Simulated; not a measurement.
# SnS (Pnma): converging the G0W0 gap

Wanted: a G0W0 gap for SnS (Pnma) that is converged in bands and cutoff, or an estimate of the limit.

Calculated with an electronic-structure code; G0W0 on PBE, plane waves, PAW.

### 1. The starting structure

The structure is orthorhombic, space group Pnma (No. 62). The conventional cell has a = 11.200 Å, b = 3.987 Å, c = 4.334 Å, α = 90.00°, β = 90.00°, γ = 90.00°. Nearest to Sn lie 3 S at 2.63 to 2.67 Å. Nearest to S lie 3 Sn at 2.63 to 2.67 Å. Farther neighbours and most contacts between anions are not listed.

The cell and positions come from the Crystallography Open Database and are kept as given unless a step says otherwise. The default PAW set here is soft_2. Its files were made with PBE.

### 2. 174 empty bands, screening to 54 eV

G0W0 replaces the xc potential by the self-energy, built once from these orbitals. Only a window of levels is corrected, while the sums run over the empty bands that the input names.

The input, input.yaml:

```yaml
crystal:
  lattice:
    - [11.2, 0.0, 0.0]
    - [0.0, 3.987, 0.0]
    - [0.0, 0.0, 4.334]
  atoms:
    - { symbol: Sn, position: [0.1194, 0.25, 0.1198] }
    - { symbol: Sn, position: [0.3806, 0.75, 0.6198] }
    - { symbol: Sn, position: [0.6194, 0.25, 0.3802] }
    - { symbol: Sn, position: [0.8806, 0.75, 0.8802] }
    - { symbol: S, position: [0.8508, 0.25, 0.4793] }
    - { symbol: S, position: [0.6492, 0.75, 0.9793] }
    - { symbol: S, position: [0.3508, 0.25, 0.0207] }
    - { symbol: S, position: [0.1492, 0.75, 0.5207] }
kpoints:
  mp_grid: { grid: [2, 4, 4] }
hamiltonian:
  xc: pbe
scf:
  occupations: { method: fixed }
gw:
  n_empty_bands: 174
  ecut_chi: 54
  qp_bands: [v2, c2]
  qp_kpoints: band_edges
  screening: { model: contour_deformation }
```

Started as:

```
> dft run input.yaml --threads 2 --pin off --max-ram 92160MiB --backend cuda --events-out ev --progress --plain --runs-dir out --devices 1 --max-vram 13GiB  # rebuilt from the run's record
```

Numbers of over 12 decimals in the logs are rounded to 6 here.

Output:

```text
GPUs: using 1 of 1 available (devices: 1).
Engine: dft, x86_64-unknown-linux-gnu
Pseudopotentials: kind: paw
Pseudopotential: Sn, paw, valence charge 14, recommended cutoff 420 eV (normal), Sn.paw
Pseudopotential: S, paw, valence charge 6, recommended cutoff 420 eV (normal), S.paw
Functional definition: PBE
  parameter kappa = 0.804
  parameter beta = 0.066725
  exchange = pbe_x(kappa = kappa, mu = beta*pi^2/3)
  correlation = pbe_c(beta = beta)
device memory: the entry about to start is reckoned to put 1.9 GiB on a device that reports 55.7 GiB free (of which the cap on the GPU budget leaves the run 13.0 GiB)
GPU FFT provider: cuFFT
GPU libraries: cuBLAS 13.8.2, cuFFT 12.4.0, cuSOLVER 12.3.4
Crystal: 8 atoms, lattice volume = 193.532 Å³
Basis set: ecut = 420 eV, 3783 PW (Γ)
Bands: 48, of which v1, the nominal top of the filled ones, is band 40 counted from 1 (39 counted from 0)
Symmetry: 8 space group operations
Space group: Pnma (ITA 62), of the structure as read, at distance tolerance 5.8e-5 Å
k-points: 18 of 32
Non-local potential: Sn, projectors of the file, l = 0: 2, l = 1: 2, l = 2: 2, l = 3: 2
Non-local potential: S, projectors of the file, l = 0: 2, l = 1: 2, l = 2: 2
PAW form: soft (Blöchl's): semilocal exchange-correlation on the pseudo side does not see the compensation charge
PAW one-centre angular grid: Sn, 590 points (default); XC on 64 Gauss nodes
PAW one-centre angular grid: S, 110 points (default); XC on 64 Gauss nodes
Initial density: superposition of atomic densities (neutral atoms: chi_scale 0, normalization atom), corrected by the library's trained network
Initial wavefunctions: pseudopotential atomic-orbital guess
GPU buffer pool allocated for 60750 grid points (all kernels)
GPU transforms: local potential and band sums: pruned to the plane-wave sphere, on 75×27×30
Functional: x = pbe(κ = 0.804, μ = 0.219515), c = pbe(β = 0.066725)
SCF iter   1: F=—  HF=-27708.697787 eV  |F-HF|=—  |Δ(HF+E_count)|=         —  Δρ=1.55e-3  dr2=6.80e-3  ethr=1.77e-3  ⟨swp⟩=4.7  Hψ=2938  notcnv=0  defer=99
preconditioner: auto → Resta (q_TF=auto, 2.355 Å⁻¹)  ε∞=3.2  [insulator: Δε(μ)=0.979 eV  Ē_g=16.259 eV  n_scr=48 (ndim 8)  ℏωp=23.9 eV  f_vac=0.000  ε∞_Penn≈3.2]
SCF iter   2: F=—  HF=-27708.694320 eV  |F-HF|=—  |Δ(HF+E_count)|=   3.47e-3  Δρ=6.71e-4  dr2=5.91e-4  ethr=8.50e-6  ⟨swp⟩=2.7  Hψ=1795  notcnv=0  defer=103
SCF iter   3: F=—  HF=-27708.694637 eV  |F-HF|=—  |Δ(HF+E_count)|=   3.17e-4  Δρ=3.49e-4  dr2=1.49e-4  ethr=7.39e-7  ⟨swp⟩=2.6  Hψ=1565  notcnv=0  defer=103
SCF iter   4: F=—  HF=-27708.694839 eV  |F-HF|=—  |Δ(HF+E_count)|=   2.02e-4  Δρ=6.57e-5  dr2=6.67e-6  ethr=1.87e-7  ⟨swp⟩=2.0  Hψ=1121  notcnv=0  defer=80
SCF iter   5: F=—  HF=-27708.694846 eV  |F-HF|=—  |Δ(HF+E_count)|=   7.46e-6  Δρ=1.12e-5  dr2=1.91e-7  ethr=8.34e-9  ⟨swp⟩=2.5  Hψ=1353  notcnv=0  defer=64
SCF iter   6: F=-27708.694846 eV  HF=-27708.694846 eV  |F-HF|=3.04e-9  |Δ(HF+E_count)|=   1.77e-7  Δρ=3.09e-6  dr2=1.56e-8  ethr=1.25e-10  ⟨swp⟩=10.6  Hψ=3367  notcnv=0
SCF 1 converged in 6 iterations: F = -27708.694846 eV  dr2 = 1.56e-8
  greatest PAW one-centre occupation: 0.992 electrons in one spin orbital (limit 2), on the Sn atom at site 3 (counted from 0), in its partial waves of l = 2
device memory: the entry about to start is reckoned to put 2.2 GiB (of the 2.3 GiB reckoned in all, the device holds 0.1 GiB already) on a device that reports 57.8 GiB free (of which the cap on the GPU budget leaves the run 12.9 GiB)
NSCF: frozen V_eff on 18 k-points
the band table was solved once the SCF had ended and its energy, with any forces and stress, was formed, with the checks that follow a solve (3277 applications of the Hamiltonian). They found nothing against the state; the energy, forces and stress were not computed again (output.eigenvalues in the input reference)
device memory: the entry about to start is reckoned to put 3.0 GiB on a device that reports 57.6 GiB free (of which the cap on the GPU budget leaves the run 13.0 GiB)
NSCF: frozen V_eff on 18 k-points
G₀W₀ screening: q 1/18
[... further progress lines ...]
SCF converged after 6 iterations
Free energy (F): -27708.694846 eV
Harris-Foulkes:  -27708.694846 eV  (|F-HF|=3.04e-9)
Internal energy: -27708.694846 eV  (E = F + TS)
E sigma→0 (E₀):  -27708.694846 eV
Fermi energy:    8.232163 eV
--- Per-component energies (eV) ---
  E_band       = -404.477686
  E_kinetic    = 1169.139425
  E_local      = -4299.749603  (includes V_loc(G=0)·N_el)
  E_nonlocal   = -16.121821
  E_hartree    = 2451.349219
  E_xc         = -1921.410298
  E_vxc        = -736.144904  (∫ρ·V_xc dr)
  E_paw        = -18936.431122  (= ΣΔE_a)
  E_vpaw       = -1424.298449  (= ΣTr[D̂ρ^β])
  E_aug_tail   = 0.000005  (compensation charges beyond the density's cutoff)
  E_ewald      = -6155.470652
  E_smearing   = -0.000000  (= −TS)
  E_closure    = 0.000000  (closes the sum)
  Σ components = -27708.694846   (vs F -27708.694846, Δ=0.00e0)
--- Band table (eV; the first three rows and the last of 18) ---
  k-point 0: bands = [... 36 lower, 6.3685, 7.0867, 7.4820, 7.7446, 9.2216, 11.2101, 11.2567, 11.3265, ... 4 higher]
  k-point 1: bands = [... 36 lower, 6.9298, 7.1258, 7.7107, 8.0019, 9.6840, 9.7823, 10.7687, 10.8885, ... 4 higher]
  k-point 2: bands = [... 36 lower, 7.3062, 7.3062, 8.1938, 8.1938, 9.7886, 9.7886, 10.2701, 10.2701, ... 4 higher]
  k-point 17: bands = [... 36 lower, 6.6208, 6.6208, 6.6208, 6.6208, 10.9260, 10.9260, 10.9260, 10.9260, ... 4 higher]
--- G₀W₀: contour deformation, 6 samples at zero and on the imaginary axis and 1 off it, 32 q-points, 174 empty bands' worth ---
  eigenvalues of the whole cell's RPA ε∞ on this k-mesh (on a slab, of 1 + 4πα/V) = 12.5924, 13.2358, 17.4557; static W/v taken at q = 0 is 0.071714
  bands read: the sum over 214 bands ends inside a degenerate multiplet in 3 slots, whose members it reads at an even weight; the widest, k=15: bands 213 to 216 (counted from 1) at 2/4 each
  gw.qp_kpoints: band_edges: 10 of 18 stored k-points solved, in 1 pass; an edge of the gap read off the rows below is read off those points alone
    valence top: of the k-points left out ik 13 came nearest to being solved in a further pass, in band 40 (counted from 1, as in the quasiparticle table): it holds the edge there only if its correction is more favourable than any solved in that band by at least 0.572 eV; those differ by 0.207 eV
    conduction bottom: of the k-points left out ik 5 came nearest to being solved in a further pass, in band 42 (counted from 1, as in the quasiparticle table): it holds the edge there only if its correction is more favourable than any solved in that band by at least 0.652 eV; those differ by 0.119 eV
    ik  band        ε_KS         Σx   Σc(E_QP)       V_xc       Z   E_QP_lin       E_QP  E_QP is
     0    39      7.4820   -16.8428     2.0692   -14.7604  0.7408     7.4687     7.4687  root
     0    40      7.7446   -16.7957     1.7872   -15.0590  0.7455     7.7950     7.7951  root
     0    41      9.2216    -8.2328    -3.1590   -11.7273  0.7797     9.5587     9.5571  root
     0    42     11.2101    -6.8479    -3.8712   -11.0023  0.7669    11.4950    11.4932  root
     1    39      7.7107   -16.3673     1.5518   -14.8733  0.7494     7.7683     7.7684  root
     1    40      8.0019   -16.5083     1.3037   -15.3126  0.7541     8.1098     8.1100  root
     1    41      9.6840    -8.4111    -3.3222   -12.1286  0.7757    10.0819    10.0793  root
     1    42      9.7823    -8.7101    -3.2569   -12.3099  0.7765    10.1270    10.1252  root
     2    39      8.1938   -15.5820     0.7378   -14.9979  0.7630     8.3472     8.3475  root
     2    40      8.1938   -15.5820     0.7378   -14.9979  0.7630     8.3472     8.3475  root
     2    41      9.7886    -9.1846    -3.1379   -12.7018  0.7742    10.1703    10.1680  root
     2    42      9.7886    -9.1846    -3.1379   -12.7018  0.7742    10.1703    10.1680  root
     3    39      7.4974   -15.9076     1.5428   -14.3510  0.7493     7.4837     7.4837  root
     3    40      8.0349   -16.3869     1.1292   -15.3693  0.7586     8.1463     8.1465  root
     3    41      9.4510    -8.4701    -3.1444   -11.9069  0.7761     9.7446     9.7434  root
     3    42      9.7129    -8.1631    -3.3719   -11.9076  0.7771    10.0878    10.0854  root
     4    39      7.4033   -15.7993     1.5035   -14.2826  0.7511     7.3900     7.3900  root
     4    40      7.6588   -16.2160     1.4990   -14.7400  0.7523     7.6818     7.6818  root
     4    41      9.5633    -9.0491    -3.2333   -12.6937  0.7765     9.9773     9.9747  root
     4    42     10.1649    -8.2038    -3.4371   -12.0207  0.7712    10.5473    10.5446  root
     6    39      7.3469   -16.1488     1.6118   -14.5129  0.7514     7.3228     7.3228  root
     6    40      7.3469   -16.1488     1.6118   -14.5129  0.7514     7.3228     7.3228  root
     6    41      9.5514    -8.1889    -3.2376   -11.7260  0.7761     9.8523     9.8509  root
     6    42      9.5514    -8.1889    -3.2376   -11.7260  0.7761     9.8523     9.8509  root
[...]
12    39      7.7527   -16.3180     1.4712   -14.8966  0.7515     7.8025     7.8025  root
    12    40      7.7527   -16.3180     1.4712   -14.8966  0.7515     7.8025     7.8025  root
    12    41     10.0790    -8.7970    -3.2747   -12.4266  0.7687    10.4363    10.4338  root
    12    42     10.0790    -8.7970    -3.2747   -12.4266  0.7687    10.4363    10.4338  root
    15    39      7.1934   -15.4274     1.4777   -13.9044  0.7518     7.1482     7.1482  root
    15    40      7.1934   -15.4274     1.4777   -13.9044  0.7518     7.1482     7.1482  root
    15    41      9.9287    -9.4222    -3.2108   -13.0351  0.7701    10.3336    10.3308  root
    15    42      9.9287    -9.4222    -3.2108   -13.0351  0.7701    10.3336    10.3308  root
```

Elapsed: 20 s, on 1 × NVIDIA H100 80GB HBM3 (shared by 6 runs) with 2 threads of AMD EPYC 7R13 (Zen 3), shared host; peak memory 1.5 GiB; 25 s of CPU time.

The column dr2 measures how far the density is from self-consistency, as an energy; F and HF (Harris–Foulkes) agree once it is small.

This step gave:

- bands summed: 214
- RPA ε∞ on this mesh (eigenvalues): 12.59, 13.24, 17.46
- plane waves in the screening matrix: 189
- q-points in the mesh: 32
- G0W0 gap on the mesh: 1.163 eV
- k of the valence top: -0.5, 0, -0.5
- k of the conduction bottom: 0, 0, 0
- starting gap on the mesh: 0.9894 eV
- Z at the valence top: 0.7622
- Z at the conduction bottom: 0.7797
- least direct G0W0 gap on the computed points: 1.597 eV

The gap on the mesh goes from 0.99 eV to 1.16 eV, a correction of +0.17 eV. Between the two edge states, bare exchange in place of the xc potential would open the gap by 4.16 eV, and correlation takes back 3.99 eV.

### 3. 493 empty bands, screening to 108 eV

Bands and screening cutoff are moved together, since each hides the error of the other.

Changes to input.yaml since step 2:

```diff
@@ -21,4 +21,4 @@
 gw:
-  n_empty_bands: 174
-  ecut_chi: 54
+  n_empty_bands: 493
+  ecut_chi: 108
   qp_bands: [v2, c2]
```

Output:

```text
GPUs: using 1 of 1 available (devices: 1).
[...]
GPU FFT provider: cuFFT
GPU libraries: cuBLAS 13.8.2, cuFFT 12.4.0, cuSOLVER 12.3.4
Crystal: 8 atoms, lattice volume = 193.532 Å³
Basis set: ecut = 420 eV, 3783 PW (Γ)
Bands: 48, of which v1, the nominal top of the filled ones, is band 40 counted from 1 (39 counted from 0)
Symmetry: 8 space group operations
[...]
k-points: 18 of 32
[...]
GPU buffer pool allocated for 60750 grid points (all kernels)
[...]
SCF iter   1: F=—  HF=-27708.697787 eV  |F-HF|=—  |Δ(HF+E_count)|=         —  Δρ=1.55e-3  dr2=6.80e-3  ethr=1.77e-3  ⟨swp⟩=4.7  Hψ=2938  notcnv=0  defer=99
[...]
SCF iter   6: F=-27708.694846 eV  HF=-27708.694846 eV  |F-HF|=3.04e-9  |Δ(HF+E_count)|=   1.77e-7  Δρ=3.09e-6  dr2=1.56e-8  ethr=1.25e-10  ⟨swp⟩=10.6  Hψ=3367  notcnv=0
SCF 1 converged in 6 iterations: F = -27708.694846 eV  dr2 = 1.56e-8
[...]
NSCF: frozen V_eff on 18 k-points
[...]
G₀W₀ screening: q 1/18
[... further progress lines ...]
SCF converged after 6 iterations
Free energy (F): -27708.694846 eV
[...]
Internal energy: -27708.694846 eV  (E = F + TS)
E sigma→0 (E₀):  -27708.694846 eV
Fermi energy:    8.232163 eV
[...]
--- Band table (eV; the first three rows and the last of 18) ---
  k-point 0: bands = [... 36 lower, 6.3685, 7.0867, 7.4820, 7.7446, 9.2216, 11.2101, 11.2567, 11.3265, ... 4 higher]
  k-point 1: bands = [... 36 lower, 6.9298, 7.1258, 7.7107, 8.0019, 9.6840, 9.7823, 10.7687, 10.8885, ... 4 higher]
  k-point 2: bands = [... 36 lower, 7.3062, 7.3062, 8.1938, 8.1938, 9.7886, 9.7886, 10.2701, 10.2701, ... 4 higher]
  k-point 17: bands = [... 36 lower, 6.6208, 6.6208, 6.6208, 6.6208, 10.9260, 10.9260, 10.9260, 10.9260, ... 4 higher]
[...]
0    39      7.4820   -16.8428     1.7174   -14.7604  0.7350     7.1141     7.1170  root
     0    40      7.7446   -16.7957     1.4150   -15.0590  0.7397     7.4209     7.4229  root
     0    41      9.2216    -8.2328    -3.4552   -11.7273  0.7775     9.2609     9.2608  root
     0    42     11.2101    -6.8479    -4.1265   -11.0023  0.7641    11.2380    11.2379  root
     1    39      7.7107   -16.3673     1.1813   -14.8733  0.7440     7.3962     7.3980  root
     1    40      8.0019   -16.5083     0.9077   -15.3126  0.7485     7.7126     7.7139  root
     1    41      9.6840    -8.4111    -3.6314   -12.1286  0.7731     9.7703     9.7701  root
     1    42      9.7823    -8.7101    -3.5513   -12.3099  0.7735     9.8308     9.8308  root
[...]
15    39      7.1934   -15.4274     1.1363   -13.9044  0.7478     6.8038     6.8068  root
    15    40      7.1934   -15.4274     1.1363   -13.9044  0.7478     6.8038     6.8068  root
    15    41      9.9287    -9.4222    -3.5346   -13.0351  0.7666    10.0071    10.0070  root
    15    42      9.9287    -9.4222    -3.5346   -13.0351  0.7666    10.0071    10.0070  root
```

Elapsed: 40 s, on 1 × NVIDIA H100 80GB HBM3 (shared by 6 runs) with 2 threads; peak memory 2.5 GiB; 68 s of CPU time.

Numbers from this step:

| Item | Value |
| --- | --- |
| bands summed | 533 |
| RPA ε∞ on this mesh (eigenvalues) | 12.52, 13.16, 17.38 |
| plane waves in the screening matrix | 491 |
| q-points in the mesh | 32 |
| G0W0 gap on the mesh | 1.282 eV |
| k of the valence top | -0.5, 0, -0.5 |
| k of the conduction bottom | 0, 0, 0 |
| starting gap on the mesh | 0.9894 eV |
| Z at the valence top | 0.7573 |
| Z at the conduction bottom | 0.7775 |
| least direct G0W0 gap on the computed points | 1.733 eV |

Against the run with 2×4×4 mesh, 174 empty bands, screening to 54 eV, the gap moves by +0.12 eV.

### 4. 1061 empty bands, screening to 180 eV

Changes to input.yaml since step 3:

```diff
@@ -21,4 +21,4 @@
 gw:
-  n_empty_bands: 493
-  ecut_chi: 108
+  n_empty_bands: 1061
+  ecut_chi: 180.0
   qp_bands: [v2, c2]
```

Output:

```text
GPUs: using 1 of 1 available (devices: 1).
[...]
GPU FFT provider: cuFFT
GPU libraries: cuBLAS 13.8.2, cuFFT 12.4.0, cuSOLVER 12.3.4
Crystal: 8 atoms, lattice volume = 193.532 Å³
Basis set: ecut = 420 eV, 3783 PW (Γ)
Bands: 48, of which v1, the nominal top of the filled ones, is band 40 counted from 1 (39 counted from 0)
Symmetry: 8 space group operations
[...]
k-points: 18 of 32
[...]
1    42      9.7823    -8.7101    -3.6967   -12.3099  0.7728     9.6855     9.6853  root
[...]
15    39      7.1934   -15.4274     0.9602   -13.9044  0.7469     6.6239     6.6307  root
    15    40      7.1934   -15.4274     0.9602   -13.9044  0.7469     6.6239     6.6307  root
    15    41      9.9287    -9.4222    -3.6990   -13.0351  0.7658     9.8427     9.8426  root
    15    42      9.9287    -9.4222    -3.6990   -13.0351  0.7658     9.8427     9.8426  root
[key lines of the parts left out:]
SCF converged after 6 iterations
Free energy (F): -27708.694846 eV
Fermi energy:    8.232163 eV
```

Run time: 55 s. Hardware: 1 × NVIDIA H100 80GB HBM3 (shared by 6 runs) with 2 threads; peak memory 5.4 GiB.

Numbers from this step:

- bands summed: 1101
- RPA ε∞ on this mesh (eigenvalues): 12.51, 13.14, 17.36
- plane waves in the screening matrix: 1065
- G0W0 gap on the mesh: 1.369 eV
- k of the valence top: -0.5, 0, -0.5
- k of the conduction bottom: 0, 0, 0
- starting gap on the mesh: 0.9894 eV
- least direct G0W0 gap on the computed points: 1.820 eV

Against the run with 2×4×4 mesh, 493 empty bands, screening to 108 eV, the gap moves by +0.09 eV.

[end of part 1 of 2]

[Paths, hosts, dates, memory and timing lines, banners, echoed tables and standing remarks are left out of the program output.]

[Logs are printed without paths, hosts, clocks, repeated set-up lines and the standing remarks that a program may print on its own settings, such as how far it seeks lower states.]

[Runs of the session that timed out or met a known fault of the program may be left out.]

[Cells called generated may have been cut or substituted from an entry of the Crystallography Open Database or the Materials Project.]

[Hosts, paths, dates, database ids (printed as entryN), source tags and the programs' standing remarks are cut or masked in the printed files.]
